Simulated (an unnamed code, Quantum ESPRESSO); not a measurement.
# MoP (P-6m2): electron–phonon coupling with Quantum ESPRESSO, part 4 of 4

Each step names its level of theory.

So far, highest frequency, solved or plainly interpolated (cm⁻¹): step 4 (phonons and couplings with ph.x: Fermi–Dirac smearing of …) 433. The relaxed cell has a = 3.241, c = 3.194 Å (conventional setting).

**6. Second program, linear response: Fermi–Dirac smearing of 0.1 eV**

Level of this step: DFT PBE, scalar-relativistic, plane waves, PseudoDojo norm-conserving pseudopotentials (Quantum ESPRESSO).

ph.x gives each mode's frequency and linewidth; λ of a mode follows from Gaussian double-delta sums over the k mesh, here at four widths.

File ph.in:

```
phonons and couplings
 &inputph
    prefix='x',
    outdir='./tmp',
    tr2_ph=1.0d-15,
    fildyn='x.dyn',
    fildvscf='dvscf',
    ldisp=.true.,
    nq1=2,
    nq2=2,
    nq3=2,
    electron_phonon='simple',
    el_ph_ngauss=0,
    el_ph_sigma=0.00734986,
    el_ph_nsigma=4,
    alpha_mix(1)=0.5,
    amass(1)=95.95,
    amass(2)=30.9738,
 /
```

Launch:

```bash
$ OMP_NUM_THREADS=1 mpirun -n 4 ph.x -nk 4 -in ph.in > ph.x.log
```

Log:

```text
[banner, memory and clock lines left out]
Program PHONON v.7.5

     ./tmp/x.save/

     IMPORTANT: XC functional enforced from input :
     Exchange-correlation= PBE
                           (   1   4   3   4   0   0   0)
     Any further DFT definition will be discarded
     Please, verify this is what you really want

     G-vector sticks info

     Reading collected, re-writing distributed wavefunctions in ./tmp/

     Dynamical matrices for ( 2, 2, 2)  uniform grid of q-points
     (   4 q-points):
       N         xq(1)         xq(2)         xq(3)
       1   0.000000000   0.000000000   0.000000000
       2   0.000000000   0.000000000  -0.507357784
       3   0.000000000  -0.577350269   0.000000000
       4   0.000000000  -0.577350269  -0.507357784

     Number and degeneracy of irreps per q-point
       N         xq(1)         xq(2)         xq(3)   N irreps
       1   0.000000000   0.000000000   0.000000000       4
        2   2   1   1
       2   0.000000000   0.000000000  -0.507357784       4
        1   2   1   2
       3   0.000000000  -0.577350269   0.000000000       6
     No degeneracy
       4   0.000000000  -0.577350269  -0.507357784       6
     No degeneracy

     Saving dvscf to file. Distribute only q points, not irreducible representations.

     Calculation of q =    0.0000000   0.0000000   0.0000000

     phonons and couplings

     bravais-lattice index     =            4
     lattice parameter (alat)  =       6.1250  a.u.
     unit-cell volume          =     196.1080 (a.u.)^3
     number of atoms/cell      =            2
     number of atomic types    =            2
     kinetic-energy cut-off    =      80.0000  Ry
     charge density cut-off    =     320.0000  Ry
     convergence threshold     =      1.0E-15
     beta                      =       0.5000
     number of iterations used =            4
     Exchange-correlation= PBE
                           (   1   4   3   4   0   0   0)

     celldm(1)=    6.12496  celldm(2)=    0.00000  celldm(3)=    0.98550
     celldm(4)=    0.00000  celldm(5)=    0.00000  celldm(6)=    0.00000

     crystal axes: (cart. coord. in units of alat)
               a(1) = (  1.0000  0.0000  0.0000 )
               a(2) = ( -0.5000  0.8660  0.0000 )
               a(3) = (  0.0000  0.0000  0.9855 )

     reciprocal axes: (cart. coord. in units 2 pi/alat)
               b(1) = (  1.0000  0.5774 -0.0000 )
               b(2) = (  0.0000  1.1547  0.0000 )
               b(3) = (  0.0000 -0.0000  1.0147 )

     Atoms inside the unit cell:

     Cartesian axes

     site n.  atom      mass           positions (alat units)
        1  Mo     95.9500   tau(    1) = (    0.00000    0.00000    0.00000  )
        2  P      30.9738   tau(    2) = (   -0.00000    0.57735    0.49275  )

     Computing dynamical matrix for
                    q = (   0.0000000   0.0000000   0.0000000 )

     13 Sym.Ops. (with q -> -q+G )

     G cutoff =  304.0858  (  18977 G-vectors)     FFT grid: ( 36, 36, 36)

     number of k points=    50  Fermi-Dirac smearing, width (Ry)=  0.0073

     PseudoPot. # 1 for Mo read from file:
     ./pseudo/Mo.upf
     Pseudo is Norm-conserving + core correction, Zval = 14.0
     Using radial grid of 1640 points,  6 beta functions with:
                l(1) =   0
                l(2) =   0
                l(3) =   1
                l(4) =   1
                l(5) =   2
                l(6) =   2

     PseudoPot. # 2 for P  read from file:
     ./pseudo/P.upf
     Pseudo is Norm-conserving + core correction, Zval =  5.0
     Using radial grid of 1298 points,  6 beta functions with:
                l(1) =   0
                l(2) =   0
                l(3) =   1
                l(4) =   1
                l(5) =   2
                l(6) =   2

     Mode symmetry, D_3h (-62m) point group:

     Atomic displacements:
     There are    4 irreducible representations

     Representation     1      2 modes -  To be done

     Representation     2      2 modes -  To be done

     Representation     3      1 modes -  To be done

     Representation     4      1 modes -  To be done

     Alpha used in Ewald sum =   2.8000

     Representation #   1 modes #   1   2

     Self-consistent Calculation

     Pert. #  1: Fermi energy shift (Ry) =    -2.8912E-19    -1.5673E-38
     Pert. #  2: Fermi energy shift (Ry) =    -2.8912E-19    -6.2693E-38

      thresh= 1.000E-02 alpha_mix =  0.500 |ddv_scf|^2 =  1.820E-07

     Pert. #  1: Fermi energy shift (Ry) =    -2.8912E-19     2.4489E-40
     Pert. #  2: Fermi energy shift (Ry) =    -2.8912E-19     9.7958E-40

      thresh= 4.267E-05 alpha_mix =  0.500 |ddv_scf|^2 =  5.193E-09

     Pert. #  1: Fermi energy shift (Ry) =     5.7824E-19    -1.5306E-41
     Pert. #  2: Fermi energy shift (Ry) =    -7.2280E-19    -6.1224E-41

      thresh= 7.206E-06 alpha_mix =  0.500 |ddv_scf|^2 =  7.424E-10

     Pert. #  1: Fermi energy shift (Ry) =     8.6736E-19    -3.8265E-42
     Pert. #  2: Fermi energy shift (Ry) =     4.3368E-19    -1.5306E-41

      thresh= 2.725E-06 alpha_mix =  0.500 |ddv_scf|^2 =  1.656E-11

     Pert. #  1: Fermi energy shift (Ry) =    -2.8912E-19    -9.5662E-43
     Pert. #  2: Fermi energy shift (Ry) =     2.8912E-19    -3.8265E-42

      thresh= 4.070E-07 alpha_mix =  0.500 |ddv_scf|^2 =  1.659E-13

     Pert. #  1: Fermi energy shift (Ry) =    -8.6736E-19    -4.7831E-43
     Pert. #  2: Fermi energy shift (Ry) =    -2.8912E-19    -1.9132E-42

      thresh= 4.073E-08 alpha_mix =  0.500 |ddv_scf|^2 =  6.200E-15

     Pert. #  1: Fermi energy shift (Ry) =     5.7824E-19    -4.7831E-43
     Pert. #  2: Fermi energy shift (Ry) =    -1.4456E-19    -1.9132E-42

      thresh= 7.874E-09 alpha_mix =  0.500 |ddv_scf|^2 =  4.063E-16

     End of self-consistent calculation

     Convergence has been achieved

     Representation #   2 modes #   3   4

     Self-consistent Calculation

     Pert. #  1: Fermi energy shift (Ry) =     1.1565E-18     0.0000E+00
     Pert. #  2: Fermi energy shift (Ry) =    -2.8912E-19     0.0000E+00

      thresh= 1.000E-02 alpha_mix =  0.500 |ddv_scf|^2 =  8.044E-06

[...]
thresh= 2.836E-04 alpha_mix =  0.500 |ddv_scf|^2 =  4.267E-08

[...]
thresh= 2.066E-05 alpha_mix =  0.500 |ddv_scf|^2 =  4.687E-09

[...]
thresh= 6.846E-06 alpha_mix =  0.500 |ddv_scf|^2 =  1.553E-10

[...]
thresh= 1.246E-06 alpha_mix =  0.500 |ddv_scf|^2 =  3.227E-12

[...]
thresh= 1.796E-07 alpha_mix =  0.500 |ddv_scf|^2 =  5.318E-14

[...]
thresh= 2.306E-08 alpha_mix =  0.500 |ddv_scf|^2 =  4.918E-15

[...]
./pseudo/P.upf
     Pseudo is Norm-conserving + core correction, Zval =  5.0
     Using radial grid of 1298 points,  6 beta functions with:
[...]
atomic species   valence    mass     pseudopotential
     Mo               14.00    95.95000     Mo( 1.00)
     P                 5.00    30.97380     P ( 1.00)

     12 Sym. Ops. (no inversion) found

   Cartesian axes

     site n.     atom                  positions (alat units)
         1        Mo     tau(   1) = (   0.0000000   0.0000000   0.0000000  )
         2        P      tau(   2) = (  -0.0000000   0.5773503   0.4927489  )

     number of k points=   210  Fermi-Dirac smearing, width (Ry)=  0.0073

     Number of k-points >= 100: set verbosity='high' to print them.

     Dense  grid:    18977 G-vectors     FFT dimensions: (  36,  36,  36)

     The potential is recalculated from file :
     ./tmp/_ph0/x.q_4/x.save/charge-density

     Starting wfcs are   14 atomic +    5 random wfcs

     Band Structure Calculation
     Davidson diagonalization with overlap

     ethr =  5.26E-11,  avg # of iterations = 18.9

     End of band structure calculation

     Number of k-points >= 100: set verbosity='high' to print the bands.

     the Fermi energy is    17.1801 ev

     Writing config to output data dir ./tmp/_ph0/x.q_4/x.save/ :
     XML data file

     phonons and couplings

     bravais-lattice index     =            4
     lattice parameter (alat)  =       6.1250  a.u.
     unit-cell volume          =     196.1080 (a.u.)^3
     number of atoms/cell      =            2
     number of atomic types    =            2
     kinetic-energy cut-off    =      80.0000  Ry
     charge density cut-off    =     320.0000  Ry
     convergence threshold     =      1.0E-15
     beta                      =       0.5000
     number of iterations used =            4
     Exchange-correlation= PBE
                           (   1   4   3   4   0   0   0)

     celldm(1)=    6.12496  celldm(2)=    0.00000  celldm(3)=    0.98550
     celldm(4)=    0.00000  celldm(5)=    0.00000  celldm(6)=    0.00000

     crystal axes: (cart. coord. in units of alat)
               a(1) = (  1.0000  0.0000  0.0000 )
               a(2) = ( -0.5000  0.8660  0.0000 )
               a(3) = (  0.0000  0.0000  0.9855 )

     reciprocal axes: (cart. coord. in units 2 pi/alat)
               b(1) = (  1.0000  0.5774 -0.0000 )
               b(2) = (  0.0000  1.1547  0.0000 )
               b(3) = (  0.0000 -0.0000  1.0147 )

     Atoms inside the unit cell:

     Cartesian axes

     site n.  atom      mass           positions (alat units)
        1  Mo     95.9500   tau(    1) = (    0.00000    0.00000    0.00000  )
        2  P      30.9738   tau(    2) = (   -0.00000    0.57735    0.49275  )

     Computing dynamical matrix for
                    q = (   0.0000000  -0.5773503  -0.5073578 )

      5 Sym.Ops. (with q -> -q+G )

     G cutoff =  304.0858  (  18977 G-vectors)     FFT grid: ( 36, 36, 36)

     number of k points=   210  Fermi-Dirac smearing, width (Ry)=  0.0073

     PseudoPot. # 1 for Mo read from file:
     ./pseudo/Mo.upf
     Pseudo is Norm-conserving + core correction, Zval = 14.0
     Using radial grid of 1640 points,  6 beta functions with:
[...]
l(5) =   2
                l(6) =   2

     PseudoPot. # 2 for P  read from file:
     ./pseudo/P.upf
     Pseudo is Norm-conserving + core correction, Zval =  5.0
     Using radial grid of 1298 points,  6 beta functions with:
                l(1) =   0
                l(2) =   0
                l(3) =   1
                l(4) =   1
                l(5) =   2
                l(6) =   2

     Mode symmetry, C_2v (mm2)  point group:

     Atomic displacements:
     There are    6 irreducible representations

     Representation     1      1 modes -  To be done

     Representation     2      1 modes -  To be done

     Representation     3      1 modes -  To be done

     Representation     4      1 modes -  To be done

     Representation     5      1 modes -  To be done

     Representation     6      1 modes -  To be done

     Alpha used in Ewald sum =   2.8000

     Representation #   1 mode #   1

     Self-consistent Calculation

[...]
End of self-consistent calculation

     Convergence has been achieved

     Representation #   2 mode #   2

     Self-consistent Calculation

[...]
End of self-consistent calculation

     Convergence has been achieved

     Representation #   3 mode #   3

     Self-consistent Calculation

[...]
End of self-consistent calculation

     Convergence has been achieved

     Representation #   4 mode #   4

     Self-consistent Calculation

[...]
End of self-consistent calculation

     Convergence has been achieved

     Representation #   5 mode #   5

     Self-consistent Calculation

[...]
End of self-consistent calculation

     Convergence has been achieved

     Representation #   6 mode #   6

     Self-consistent Calculation

[...]
thresh= 3.978E-04 alpha_mix =  0.500 |ddv_scf|^2 =  2.835E-06

      thresh= 1.684E-04 alpha_mix =  0.500 |ddv_scf|^2 =  2.712E-08

      thresh= 1.647E-05 alpha_mix =  0.500 |ddv_scf|^2 =  3.376E-09

      thresh= 5.811E-06 alpha_mix =  0.500 |ddv_scf|^2 =  9.654E-11

      thresh= 9.826E-07 alpha_mix =  0.500 |ddv_scf|^2 =  2.365E-12

      thresh= 1.538E-07 alpha_mix =  0.500 |ddv_scf|^2 =  2.328E-13

      thresh= 4.825E-08 alpha_mix =  0.500 |ddv_scf|^2 =  2.371E-15

      thresh= 4.869E-09 alpha_mix =  0.500 |ddv_scf|^2 =  2.082E-16

     End of self-consistent calculation

     Convergence has been achieved

     Number of q in the star =    3
     List of q in the star:
          1   0.000000000  -0.577350269  -0.507357784
          2   0.500000000   0.288675135   0.507357784
          3  -0.500000000   0.288675135   0.507357784

     Diagonalizing the dynamical matrix

     q = (    0.000000000  -0.577350269  -0.507357784 )

 **************************************************************************
     freq (    1) =       5.325075 [THz] =     177.625399 [cm-1]
     freq (    2) =       6.476736 [THz] =     216.040664 [cm-1]
     freq (    3) =       7.027750 [THz] =     234.420499 [cm-1]
     freq (    4) =      10.161940 [THz] =     338.965839 [cm-1]
     freq (    5) =      11.586704 [THz] =     386.490837 [cm-1]
     freq (    6) =      12.192058 [THz] =     406.683289 [cm-1]
 **************************************************************************

     Mode symmetry, C_2v (mm2)  point group:

     freq (   1-   1) =        177.6  [cm-1]   --> A_1  D_1  S_1
     freq (   2-   2) =        216.0  [cm-1]   --> B_1  D_3  S_3
     freq (   3-   3) =        234.4  [cm-1]   --> B_2  D_4  S_4
     freq (   4-   4) =        339.0  [cm-1]   --> A_2  D_2  S_2
     freq (   5-   5) =        386.5  [cm-1]   --> B_2  D_4  S_4
     freq (   6-   6) =        406.7  [cm-1]   --> A_1  D_1  S_1

     Gaussian Broadening:   0.007 Ry, ngauss=   0
     DOS =  4.145074 states/spin/Ry/Unit Cell at Ef= 17.167346 eV
     double delta at Ef = 40.493102
[...]
Gaussian Broadening:   0.015 Ry, ngauss=   0
     DOS =  4.413141 states/spin/Ry/Unit Cell at Ef= 17.181898 eV
     double delta at Ef = 27.900307
[...]
Gaussian Broadening:   0.022 Ry, ngauss=   0
     DOS =  4.752882 states/spin/Ry/Unit Cell at Ef= 17.178959 eV
     double delta at Ef = 23.495523
[...]
lambda(    5)=  0.0165   gamma=   10.08 GHz
     lambda(    6)=  0.0136   gamma=    9.15 GHz

     Gaussian Broadening:   0.029 Ry, ngauss=   0
     DOS =  5.117633 states/spin/Ry/Unit Cell at Ef= 17.178009 eV
     double delta at Ef = 29.647789
     lambda(    1)=  0.1457   gamma=   20.19 GHz
     lambda(    2)=  0.0268   gamma=    5.50 GHz
     lambda(    3)=  0.0200   gamma=    4.82 GHz
     lambda(    4)=  0.0054   gamma=    2.71 GHz
     lambda(    5)=  0.0115   gamma=    7.53 GHz
     lambda(    6)=  0.0141   gamma=   10.23 GHz
```

Numbers from this step:

| Property | Result |
| --- | --- |
| highest frequency, solved or plainly interpolated | 431.5 cm⁻¹ |
| omega log against width | 29.74, 28.98, 28.78, 28.43 meV, at widths 0.1 to 0.4 eV |

As ph.x prints them, no sum rule imposed; at the zone centre the sum is no linewidth. Double-delta sums:

| q1 | q2 | q3 | star | mode | omega (meV) | lambda_q, sigma 0.1 eV | lambda_q, sigma 0.2 eV | lambda_q, sigma 0.3 eV | lambda_q, sigma 0.4 eV | half width at sigma 0.2 (meV) |
| --- | --- | --- | --- | --- | --- | --- | --- | --- | --- | --- |
| 0 | 0 | 0 | 1 | 1 | 0.2548 | 0 | 0 | 0 | 0 | 0 |
| 0 | 0 | 0 | 1 | 2 | 0.2548 | 0 | 0 | 0 | 0 | 0 |
| 0 | 0 | 0 | 1 | 3 | 0.2834 | 0 | 0 | 0 | 0 | 0 |
| 0 | 0 | 0 | 1 | 4 | 48.59 | 0.0866 | 0.029 | 0.0159 | 0.0103 | 0.06989 |
| 0 | 0 | 0 | 1 | 5 | 49.6 | 0.1813 | 0.1498 | 0.1033 | 0.0761 | 0.3754 |
| 0 | 0 | 0 | 1 | 6 | 49.6 | 0.1813 | 0.1498 | 0.1033 | 0.0761 | 0.3754 |
| 0 | 0 | -0.5 | 1 | 1 | 24.11 | 0.0197 | 0.0126 | 0.0072 | 0.0055 | 0.007444 |
| 0 | 0 | -0.5 | 1 | 2 | 24.11 | 0.0197 | 0.0126 | 0.0072 | 0.0055 | 0.007444 |
| 0 | 0 | -0.5 | 1 | 3 | 34.14 | 0.0574 | 0.0389 | 0.0382 | 0.043 | 0.04624 |
| 0 | 0 | -0.5 | 1 | 4 | 36.72 | 0.0162 | 0.0104 | 0.0072 | 0.0076 | 0.01427 |
| 0 | 0 | -0.5 | 1 | 5 | 36.72 | 0.0162 | 0.0104 | 0.0072 | 0.0076 | 0.01427 |
| 0 | 0 | -0.5 | 1 | 6 | 53.08 | 0.4204 | 0.2685 | 0.1609 | 0.1151 | 0.771 |
| 0 | -0.5 | 0 | 3 | 1 | 15.45 | 0.0047 | 0.0434 | 0.0513 | 0.0547 | 0.01055 |
| 0 | -0.5 | 0 | 3 | 2 | 24.39 | 0.0117 | 0.0673 | 0.0616 | 0.0657 | 0.04078 |
| 0 | -0.5 | 0 | 3 | 3 | 27.98 | 0.2093 | 0.2344 | 0.1792 | 0.1507 | 0.187 |
| 0 | -0.5 | 0 | 3 | 4 | 42.67 | 0.0011 | 0.0153 | 0.0214 | 0.0254 | 0.02833 |
| 0 | -0.5 | 0 | 3 | 5 | 46.31 | 1.00e-4 | 0.0081 | 0.0126 | 0.0148 | 0.0177 |
| 0 | -0.5 | 0 | 3 | 6 | 53.5 | 0.0223 | 0.0377 | 0.0385 | 0.0367 | 0.11 |
| 0 | -0.5 | -0.5 | 3 | 1 | 22.02 | 0.3771 | 0.2419 | 0.1598 | 0.1457 | 0.1196 |
| 0 | -0.5 | -0.5 | 3 | 2 | 26.79 | 0 | 9.00e-4 | 0.0116 | 0.0268 | 6.20e-4 |
| 0 | -0.5 | -0.5 | 3 | 3 | 29.06 | 0.0446 | 0.0287 | 0.0201 | 0.02 | 0.02473 |
| 0 | -0.5 | -0.5 | 3 | 4 | 42.03 | 0 | 1.00e-4 | 0.0021 | 0.0054 | 2.48e-4 |
| 0 | -0.5 | -0.5 | 3 | 5 | 47.92 | 0.0447 | 0.0285 | 0.0165 | 0.0115 | 0.06671 |
| 0 | -0.5 | -0.5 | 3 | 6 | 50.42 | 0.0273 | 0.0177 | 0.0136 | 0.0141 | 0.04595 |

Mean over the q mesh without its centre; few wavevectors enter, so none of the widths can be taken as converged. Coupling constant λ, lambda against Gaussian width:

| Gaussian width (eV) | coupling constant λ, lambda |
| --- | --- |
| 0.100 | 0.397 |
| 0.200 | 0.361 |
| 0.300 | 0.285 |
| 0.400 | 0.271 |

λ runs from 0.397 at 0.1 eV to 0.271 at 0.4 eV.

**7. Outcome**

| Item | Value |
| --- | --- |
| phonon run of the rows without a label of their own | PBE, q 2×2×2, k 8×8×8 |
| coupling λ by Gaussian sums at 0.2 eV, Quantum ESPRESSO, GBRV, cutoff 612 eV, q 3×3×2, k 12×12×10 | 0.433 |
| coupling λ by Gaussian sums at 0.2 eV, Quantum ESPRESSO, PseudoDojo, cutoff 1088 eV, q 2×2×2, k 8×8×8 | 0.361 |

What this shows: Under gradient-corrected functionals ph.x can misplace modes where the density is low; no frozen-phonon run checks these frequencies. In the last run that gave them, λ from the Gaussian sums still varies by a factor of 1.5 between widths of 0.1 and 0.4 eV; these sums hold few wavevectors and leave out the zone centre.

[Logs are printed without paths, hosts, clocks, repeated set-up lines and the standing remarks that a program may print on its own settings, such as how far it seeks lower states.]

[Hosts, paths, dates, database ids (printed as entryN), source tags and the programs' standing remarks are cut or masked in the printed files.]
